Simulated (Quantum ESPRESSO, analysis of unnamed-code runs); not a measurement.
# Vibrations at H_O in SiO2 (P3_121) from displaced atoms (Quantum ESPRESSO)

Aim: the highest vibrational modes at H_O in SiO2 (P3_121), charge +1, from forces under small displacements. Model: a cell of 72 host atoms with 1 O taken out and 1 H put in.

Main program and level: Quantum ESPRESSO 7.5; Quantum ESPRESSO plane-wave DFT, PBE, GBRV 1.5 PBE potentials; relaxation and finite-displacement force constants of a defect supercell.

### 1. Starting point

The cell holds 72 atoms: 24 Si, 47 O and 1 H. Cell: a = 10.046 Å, b = 10.046 Å, c = 11.020 Å, α = 90.0°, β = 90.0°, γ = 120.0°. It derives from SiO2. Nearest the centre at fractional (0.293, 0.421, 0.564): H14 at 0.01 Å, Si10 at 1.61 Å, Si30 at 1.72 Å, O16 at 2.64 Å, O9 at 2.66 Å, O35 at 2.66 Å, O4 at 2.67 Å, O34 at 2.67 Å. The cell carries charge +1.

The host's cell was relaxed beforehand at this level; the supercell's shortest repeat is 10.0 Å, and it is sampled at the zone centre.

### 2. Relaxation

Harmonic modes want a structure without forces; the start is slightly displaced and has no symmetry.

File pw.in:

```
&CONTROL
  calculation = 'relax'
  prefix = 'pwscf'
  outdir = './tmp'
  pseudo_dir = './pseudo'
  tprnfor = .true.
  disk_io = 'low'
  nstep = 90
  forc_conv_thr = 0.00047
  etot_conv_thr = 0.0001
/
&SYSTEM
  ibrav = 0
  nat = 72
  ntyp = 3
  ecutwfc = 45
  ecutrho = 360
  nbnd = 197
  occupations = 'smearing'
  smearing = 'fd'
  degauss = 0.00073499
  tot_charge = 1
  nosym = .true.
/
&ELECTRONS
  conv_thr = 7d-08
  electron_maxstep = 100
  mixing_beta = 0.5
/
&IONS
  ion_dynamics = 'bfgs'
/
ATOMIC_SPECIES
Si    28.0850 si_pbe_v1.uspp.F.UPF
O     15.9990 o_pbe_v1.2.uspp.F.UPF
H      1.0080 h_pbe_v1.4.uspp.F.UPF
CELL_PARAMETERS angstrom
  10.0455374172    0.0000000000    0.0000000000
  -5.0227687086    8.6996906216    0.0000000000
   0.0000000000    0.0000000000   11.0197953381
ATOMIC_POSITIONS crystal
Si     0.2620241867    0.2622798982   -0.0003731528
Si    -0.0017218036    0.2374512556    0.3319835188
[... 1 atom line left out ...]
O      0.1274268106    0.2080779937    0.3977239179
[... 1 atom line left out ...]
O      0.0791817772    0.3697512949    0.2299485625
[... 2 atom lines left out ...]
O      0.4207705105    0.2924442854    0.4326694269
Si     0.2575338561    0.2613466749    0.5007711735
Si    -0.0026966702    0.2374114568    0.8320013877
Si     0.2379420429    0.0018292006    0.6655674595
O      0.1286448820    0.2087582728    0.8964437388
H      0.2924087801    0.4216499139    0.5643388875
O      0.0775387838    0.3722002696    0.7324210755
O      0.2056640850    0.1294127583    0.6029243351
O      0.3728357032    0.0827515138    0.7704661149
O      0.4189710647    0.2928950724    0.9368801893
[... 2 atom lines left out ...]
Si     0.2381391080    0.4992011654    0.1668399011
O      0.1256588763    0.7062345771    0.3969710686
[... 3 atom lines left out ...]
O      0.3728163162    0.5787382160    0.2689268364
O      0.4216374451    0.7953934598    0.4355125851
Si     0.2616153126    0.7623727352    0.4998356089
[... 1 atom line left out ...]
Si     0.2399500120    0.5100531832    0.6711115423
[... 3 atom lines left out ...]
O      0.2039317652    0.6274060325    0.6015369024
O      0.3742491562    0.5831728048    0.7682964064
[... 2 atom lines left out ...]
Si     0.4998851947    0.2364529355    0.3332255544
[... 3 atom lines left out ...]
O      0.5753439757    0.3701182167    0.2310653557
[... 2 atom lines left out ...]
O      0.9195682344    0.2901167819    0.4377955318
Si     0.7638608286    0.2616513406    0.4996271488
Si     0.4989206081    0.2365538417    0.8348287168
[... 3 atom lines left out ...]
O      0.5779838783    0.3715057182    0.7298088839
[... 1 atom line left out ...]
O      0.8693149189    0.0779112340    0.7716800183
[... 2 atom lines left out ...]
Si     0.4975380447    0.7351988502    0.3343337075
[... 1 atom line left out ...]
O      0.6281451671    0.7063035524    0.3970436100
[... 5 atom lines left out ...]
Si     0.7597318817    0.7593820120    0.5012924876
Si     0.5013217945    0.7379925893    0.8340709401
Si     0.7401186135    0.5014331276    0.6679208400
[... 2 atom lines left out ...]
O      0.5833878728    0.8746284684    0.7290126633
O      0.7054161233    0.6293394908    0.6013802505
[... 1 atom line left out ...]
O      0.9177705209    0.7932136747    0.9361556245
K_POINTS gamma
```

Command:

```sh
$ OMP_NUM_THREADS=1 mpirun -n 4 pw.x -in pw.in > pw.out
```

The log of the run:

```text
[shortened: banners, details of potentials and solvers, and blank lines are left out]
     gamma-point specific algorithms are used
     one sub-group per band group will be used
     scalapack distributed-memory algorithm (size of sub-group:  2*  2 procs)
     bravais-lattice index     =            0
     lattice parameter (alat)  =      18.9833  a.u.
     unit-cell volume          =    6499.0086 (a.u.)^3
     number of atoms/cell      =           72
     number of atomic types    =            3
     number of electrons       =       378.00
     number of Kohn-Sham states=          197
     kinetic-energy cutoff     =      45.0000  Ry
     charge density cutoff     =     360.0000  Ry
     scf convergence threshold =      7.0E-08
     mixing beta               =       0.5000
     number of iterations used =            8  plain     mixing
     energy convergence thresh.=      1.0E-04
     force convergence thresh. =      4.7E-04
     Exchange-correlation=  SLA  PW   PBX  PBC
                           (   1   4   3   4   0   0   0)
     nstep                     =           90
     crystal axes: (cart. coord. in units of alat)
               a(1) = (   1.000000   0.000000   0.000000 )
               a(2) = (  -0.500000   0.866025   0.000000 )
               a(3) = (   0.000000   0.000000   1.096984 )
     PseudoPot. # 1 for Si read from file:
     si_pbe_v1.uspp.F.UPF
     Pseudo is Ultrasoft + core correction, Zval =  4.0
[...]
PseudoPot. # 2 for O  read from file:
     o_pbe_v1.2.uspp.F.UPF
     Pseudo is Ultrasoft + core correction, Zval =  6.0
[...]
PseudoPot. # 3 for H  read from file:
     h_pbe_v1.4.uspp.F.UPF
     Pseudo is Ultrasoft, Zval =  1.0
     atomic species   valence    mass     pseudopotential
     Si                4.00    28.08500     Si( 1.00)
     O                 6.00    15.99900     O ( 1.00)
     H                 1.00     1.00800     H ( 1.00)
     No symmetry found
     site n.     atom                  positions (alat units)
         1        Si     tau(   1) = (   0.1308842   0.2271411  -0.0004093  )
         2        Si     tau(   2) = (  -0.1204474   0.2056388   0.3641807  )
         3        Si     tau(   3) = (   0.2383250   0.0020012   0.1820957  )
         4        O      tau(   4) = (   0.0233878   0.1802008   0.4362968  )
[...]
number of k points=     1  Fermi-Dirac smearing, width (Ry)=  0.0007
                       cart. coord. in units 2pi/alat
        k(    1) = (   0.0000000   0.0000000   0.0000000), wk =   2.0000000
     Dense  grid:   374742 G-vectors     FFT dimensions: ( 120, 120, 125)
     Smooth grid:   132528 G-vectors     FFT dimensions: (  81,  81,  90)
     Check: negative core charge=   -0.000001
     starting charge     378.9838, renormalised to     378.0000
     Self-consistent Calculation
     iteration #  1     ecut=    45.00 Ry     beta= 0.50
     total energy              =   -1751.11626441 Ry
     estimated scf accuracy    <      20.35611718 Ry
     iteration #  2     ecut=    45.00 Ry     beta= 0.50
     total energy              =   -1757.13866865 Ry
     estimated scf accuracy    <       2.06208159 Ry
     iteration #  3     ecut=    45.00 Ry     beta= 0.50
     total energy              =   -1757.27381625 Ry
     estimated scf accuracy    <       0.22558778 Ry
[...]
[... 243 further cycles ...]
[...]
estimated scf accuracy    <       0.00000018 Ry
     iteration #  4     ecut=    45.00 Ry     beta= 0.50
     total energy              =   -1757.43041533 Ry
     estimated scf accuracy    <       0.00000004 Ry
     iteration #  5     ecut=    45.00 Ry     beta= 0.50
     total energy              =   -1757.43041534 Ry
     estimated scf accuracy    <          1.7E-09 Ry
     iteration #  6     ecut=    45.00 Ry     beta= 0.50
     End of self-consistent calculation
          k = 0.0000 0.0000 0.0000 ( 16568 PWs)   bands (ev):
   -17.3431 -17.1379 -16.9300 -16.8726 -16.8284 -16.7962 -16.7707 -16.7346
   -16.6750 -16.5148 -16.4402 -16.4032 -16.3558 -16.2677 -16.2561 -16.1136
   -15.9513 -15.9313 -15.9219 -15.8781 -15.8118 -15.7675 -15.7545 -15.5735
   -15.5427 -15.5054 -15.4672 -15.2733 -15.2591 -15.2331 -15.2294 -15.2073
[...]
the Fermi energy is     3.1758 ev
!    total energy              =   -1757.43041534 Ry
     estimated scf accuracy    <          1.5E-10 Ry
     smearing contrib. (-TS)   =       0.00000000 Ry
     internal energy E=F+TS    =   -1757.43041534 Ry
     The total energy is F=E-TS. E is the sum of the following terms:
     one-electron contribution =    -902.73740137 Ry
     hartree contribution      =     646.31515433 Ry
     xc contribution           =    -455.57184250 Ry
     ewald contribution        =   -1045.43632580 Ry
     convergence has been achieved in   6 iterations
     Forces acting on atoms (cartesian axes, Ry/au):
     atom    1 type  1   force =     0.00008150   -0.00027317    0.00005771
     atom    2 type  1   force =     0.00014146   -0.00014575   -0.00019079
     atom    3 type  1   force =    -0.00000694   -0.00005904   -0.00001380
     atom    4 type  2   force =     0.00001136    0.00039714    0.00014746
[...]
Total force =     0.002339     Total SCF correction =     0.000022
     Energy error            =      8.3E-06 Ry
     Gradient error          =      4.7E-04 Ry/Bohr
     number of scf cycles    =  38
     number of bfgs steps    =  37
     energy             old  =   -1757.4304070604 Ry
     energy             new  =   -1757.4304153420 Ry
     CASE: energy            _new < energy            _old
     new trust radius        =       0.0033803897 bohr
     new conv_thr            =       0.0000000007 Ry
ATOMIC_POSITIONS (crystal)
Si               0.2622804594        0.2620899271        0.0009333978
Si              -0.0059760038        0.2428196901        0.3324245944
Si               0.2356030516       -0.0011155029        0.1661737712
O                0.1214530839        0.2178915056        0.4076829986
[...]
Check: negative core charge=   -0.000001
     Self-consistent Calculation
     iteration #  1     ecut=    45.00 Ry     beta= 0.50
     total energy              =   -1757.43042194 Ry
     estimated scf accuracy    <       0.00001847 Ry
     iteration #  2     ecut=    45.00 Ry     beta= 0.50
     total energy              =   -1757.43042313 Ry
     estimated scf accuracy    <       0.00000216 Ry
     iteration #  3     ecut=    45.00 Ry     beta= 0.50
     total energy              =   -1757.43042351 Ry
     estimated scf accuracy    <       0.00000016 Ry
     iteration #  4     ecut=    45.00 Ry     beta= 0.50
     total energy              =   -1757.43042355 Ry
     estimated scf accuracy    <       0.00000003 Ry
     iteration #  5     ecut=    45.00 Ry     beta= 0.50
     total energy              =   -1757.43042355 Ry
     estimated scf accuracy    <          1.6E-09 Ry
     iteration #  6     ecut=    45.00 Ry     beta= 0.50
     End of self-consistent calculation
          k = 0.0000 0.0000 0.0000 ( 16568 PWs)   bands (ev):
   -17.3425 -17.1367 -16.9296 -16.8723 -16.8284 -16.7960 -16.7703 -16.7346
   -16.6754 -16.5140 -16.4404 -16.4028 -16.3549 -16.2686 -16.2566 -16.1128
   -15.9511 -15.9310 -15.9219 -15.8778 -15.8122 -15.7672 -15.7542 -15.5728
   -15.5422 -15.5045 -15.4670 -15.2731 -15.2584 -15.2324 -15.2291 -15.2066
[...]
the Fermi energy is     3.1760 ev
!    total energy              =   -1757.43042355 Ry
     estimated scf accuracy    <          1.5E-10 Ry
     smearing contrib. (-TS)   =       0.00000000 Ry
     internal energy E=F+TS    =   -1757.43042355 Ry
     The total energy is F=E-TS. E is the sum of the following terms:
     one-electron contribution =    -902.72777541 Ry
     hartree contribution      =     646.31078451 Ry
     xc contribution           =    -455.57120412 Ry
     ewald contribution        =   -1045.44222853 Ry
     convergence has been achieved in   6 iterations
     Forces acting on atoms (cartesian axes, Ry/au):
     atom    1 type  1   force =    -0.00001516   -0.00017747   -0.00009406
     atom    2 type  1   force =     0.00013650   -0.00016780    0.00000627
     atom    3 type  1   force =     0.00009730   -0.00005143    0.00009838
     atom    4 type  2   force =     0.00003262    0.00040220    0.00016882
[...]
Total force =     0.002276     Total SCF correction =     0.000020
     Energy error            =      8.2E-06 Ry
     Gradient error          =      4.0E-04 Ry/Bohr
     bfgs converged in  39 scf cycles and  38 bfgs steps
     (criteria: energy <  1.0E-04 Ry, force <  4.7E-04 Ry/Bohr)
     End of BFGS Geometry Optimization
     Final energy             =   -1757.4304235520 Ry
Begin final coordinates
ATOMIC_POSITIONS (crystal)
Si               0.2622804594        0.2620899271        0.0009333978
Si              -0.0059760038        0.2428196901        0.3324245944
Si               0.2356030516       -0.0011155029        0.1661737712
O                0.1214530839        0.2178915056        0.4076829986
[...]
End final coordinates
   JOB DONE.
```

It took 21 min on 4 MPI ranks of Arm Neoverse V2, shared host; peak memory 2.2 GiB.

Step by step (22 of 39):

| step | energy less that of the first step (eV) |
| --- | --- |
| 0 | 0.0000 |
| 2 | -1.1226 |
| 4 | -1.2175 |
| 5 | -1.2397 |
| 7 | -1.2688 |
| 9 | -1.2861 |
| 11 | -1.2958 |
| 13 | -1.3032 |
| 14 | -1.3060 |
| 16 | -1.3112 |
| 18 | -1.3161 |
| 20 | -1.3195 |
| 22 | -1.3222 |
| 24 | -1.3240 |
| 25 | -1.3247 |
| 27 | -1.3258 |
| 29 | -1.3264 |
| 31 | -1.3269 |
| 33 | -1.3271 |
| 34 | -1.3273 |
| 36 | -1.3275 |
| 38 | -1.3277 |

The atoms that moved most (Å):

| atom | dx | dy | dz | length |
| --- | --- | --- | --- | --- |
| O34 | 0.163 | -0.136 | -0.183 | 0.281 |
| H14 | 0.052 | -0.150 | 0.128 | 0.204 |
| O4 | -0.109 | 0.085 | 0.110 | 0.177 |
| O45 | -0.105 | 0.069 | -0.067 | 0.142 |
| O32 | -0.004 | -0.111 | 0.081 | 0.138 |
| O15 | 0.060 | -0.083 | -0.080 | 0.130 |
| O9 | -0.072 | 0.095 | 0.001 | 0.119 |
| Si10 | 0.058 | -0.097 | -0.031 | 0.117 |

From the first step to the last the energy fell by 1.328 eV, and the largest move was 0.28 Å (O34).

### 3. Displaced atoms

Forces at +u and −u give one row of force constants by a central difference; the threshold is tighter, since small differences of forces are read.

8 atoms, the light atom and those nearest to it (O4, O9, Si10, H14, O15, O16, Si30 and O34) are moved by ±0.015 Å along x, y and z, one at a time: 48 runs. The first:

File pw.in:

```
&CONTROL
  calculation = 'scf'
  prefix = 'pwscf'
  outdir = './tmp'
  pseudo_dir = './pseudo'
  tprnfor = .true.
  disk_io = 'low'
/
&SYSTEM
  ibrav = 0
  nat = 72
  ntyp = 3
  ecutwfc = 45
  ecutrho = 360
  nbnd = 197
  occupations = 'smearing'
  smearing = 'fd'
  degauss = 0.00073499
  tot_charge = 1
  nosym = .true.
/
&ELECTRONS
  conv_thr = 1d-09
  electron_maxstep = 100
  mixing_beta = 0.5
  startingpot = 'file'
  startingwfc = 'file'
/
ATOMIC_SPECIES
Si    28.0850 si_pbe_v1.uspp.F.UPF
O     15.9990 o_pbe_v1.2.uspp.F.UPF
H      1.0080 h_pbe_v1.4.uspp.F.UPF
CELL_PARAMETERS angstrom
  10.0455374172    0.0000000000    0.0000000000
  -5.0227687086    8.6996906216    0.0000000000
   0.0000000000    0.0000000000   11.0197953381
ATOMIC_POSITIONS crystal
Si     0.2622804594    0.2620899271    0.0009333978
Si    -0.0059760038    0.2428196901    0.3324245944
[... 1 atom line left out ...]
O      0.1229462842    0.2178915056    0.4076829986
[... 4 atom lines left out ...]
O      0.4190781950    0.3033213005    0.4327697221
Si     0.2577966250    0.2502275755    0.4979709404
[... 3 atom lines left out ...]
H      0.2890070244    0.4044619429    0.5759976398
[... 15 atom lines left out ...]
Si     0.2354962188    0.4999081841    0.6732537529
[... 3 atom lines left out ...]
O      0.2123292645    0.6117222621    0.5849191242
[... 37 atom lines left out ...]
O      0.9217818578    0.7910478796    0.9406552875
K_POINTS gamma
```

The log of the run:

```text
[shortened: banners, details of potentials and solvers, and blank lines are left out]
[banner, memory and clock lines left out]
     gamma-point specific algorithms are used
     one sub-group per band group will be used
     bravais-lattice index     =            0
     lattice parameter (alat)  =      18.9833  a.u.
     unit-cell volume          =    6499.0086 (a.u.)^3
     number of atoms/cell      =           72
     number of atomic types    =            3
     number of electrons       =       378.00
     number of Kohn-Sham states=          197
     kinetic-energy cutoff     =      45.0000  Ry
     charge density cutoff     =     360.0000  Ry
     scf convergence threshold =      1.0E-09
     mixing beta               =       0.5000
     number of iterations used =            8  plain     mixing
     Exchange-correlation=  SLA  PW   PBX  PBC
                           (   1   4   3   4   0   0   0)
     crystal axes: (cart. coord. in units of alat)
[...]
Check: negative core charge=   -0.000001
     The initial density is read from file :
     ./tmp/pwscf.save/charge-density
     Self-consistent Calculation
     iteration #  1     ecut=    45.00 Ry     beta= 0.50
     total energy              =   -1757.42570399 Ry
     estimated scf accuracy    <       0.02763330 Ry
     iteration #  2     ecut=    45.00 Ry     beta= 0.50
[...]
total energy              =   -1757.43006345 Ry
     estimated scf accuracy    <          8.0E-09 Ry
     iteration #  8     ecut=    45.00 Ry     beta= 0.50
[...]
k = 0.0000 0.0000 0.0000 ( 16568 PWs)   bands (ev):
   -17.3403 -17.1330 -16.9275 -16.8716 -16.8271 -16.7953 -16.7671 -16.7365
[...]
the Fermi energy is     3.1804 ev
!    total energy              =   -1757.43006345 Ry
     estimated scf accuracy    <          9.5E-10 Ry
[...]
convergence has been achieved in   8 iterations
     Forces acting on atoms (cartesian axes, Ry/au):
     atom    1 type  1   force =     0.00011438   -0.00031674   -0.00022368
[...]
Total force =     0.035178     Total SCF correction =     0.000033
```

Elapsed: 35 s, on 4 MPI ranks; peak memory 2.2 GiB; 2.3 min of CPU time.

Force on H14 when it is itself moved (eV/Å):

| move | Fx | Fy | Fz |
| --- | --- | --- | --- |
| −x | 0.0687 | -0.0374 | -0.0451 |
| +x | -0.0604 | 0.0278 | 0.0231 |
| −y | -0.0293 | 0.0972 | 0.0377 |
| +y | 0.0360 | -0.1026 | -0.0564 |
| −z | -0.0299 | 0.0429 | 0.0681 |
| +z | 0.0383 | -0.0511 | -0.0894 |

The 48 runs took 29 min together.

### 4. The modes

The force constants among the moved atoms are symmetrised, corrected on the diagonal by the sum over all atoms, weighted by the masses and diagonalised.

Frequencies (cm⁻¹): 196, 199, 210, 216, 238, 265, 294, 323, 336, 373, 398, 466, 500, 523, 552, 666, 823, 941, 1022, 1084, 1104, 1130, 1135, 1717.

The highest, neighbours within 1.3 cm⁻¹ together:

| mode (cm⁻¹) | modes | mostly on | share |
| --- | --- | --- | --- |
| 1717 | 1 | H14 | 0.97 |
| 1135 | 1 | O4 | 0.65 |
| 1130 | 1 | 3 O atoms | 0.71 |
| 1104 | 1 | 4 O atoms | 0.75 |
| 1084 | 1 | 3 O atoms | 0.77 |
| 1022 | 1 | 5 O atoms | 0.88 |
| 941 | 1 | H14 | 0.92 |
| 823 | 1 | H14 | 0.92 |

With one mass changed (modes that lie mostly on that atom and can be followed):

| atom | new mass (u) | mode (cm⁻¹) | with the new mass (cm⁻¹) | old over new |
| --- | --- | --- | --- | --- |
| H14 | 2.014 | 1716 | 1247 | 1.377 |
| H14 | 2.014 | 941 | 699 | 1.347 |
| H14 | 2.014 | 823 | 602 | 1.367 |

### 5. Outcome

| Quantity | Value |
| --- | --- |
| atoms displaced | 8 |
| highest modes | 1717, 1135, 1130, 1104 cm⁻¹ |
| highest mode lies on | H14, share 0.97 |

The highest mode lies at 1717 cm⁻¹, with a share of 0.97 on H14. In the relaxed cell the nearest neighbours of H14 are Si10 at 1.66 Å, Si30 at 1.69 Å and O16 at 2.53 Å. A mass of 2.01 u on H14 moves the 1716 cm⁻¹ mode to 1247 cm⁻¹, a ratio of 1.377 against 1.414 for the atom alone on a fixed wall. The host's spectrum isn't part of this session; modes inside it are discrete here only because the other atoms are held. The runs told in this session's steps took 51 min of wall time together, on 4 MPI ranks. Limits: harmonic modes at zero temperature, one cell at the zone centre, and PBE's own bond lengths, which move frequencies by a few per cent; hydrogen in a bridge or a short hydrogen bond is strongly anharmonic, and modes on the outer displaced atoms depend on the cut.

[Logs are printed without paths, hosts, clocks, repeated set-up lines and the standing remarks that a program may print on its own settings, such as how far it seeks lower states.]

[Hosts, paths, dates, database ids (printed as entryN), source tags and the programs' standing remarks are cut or masked in the printed files.]
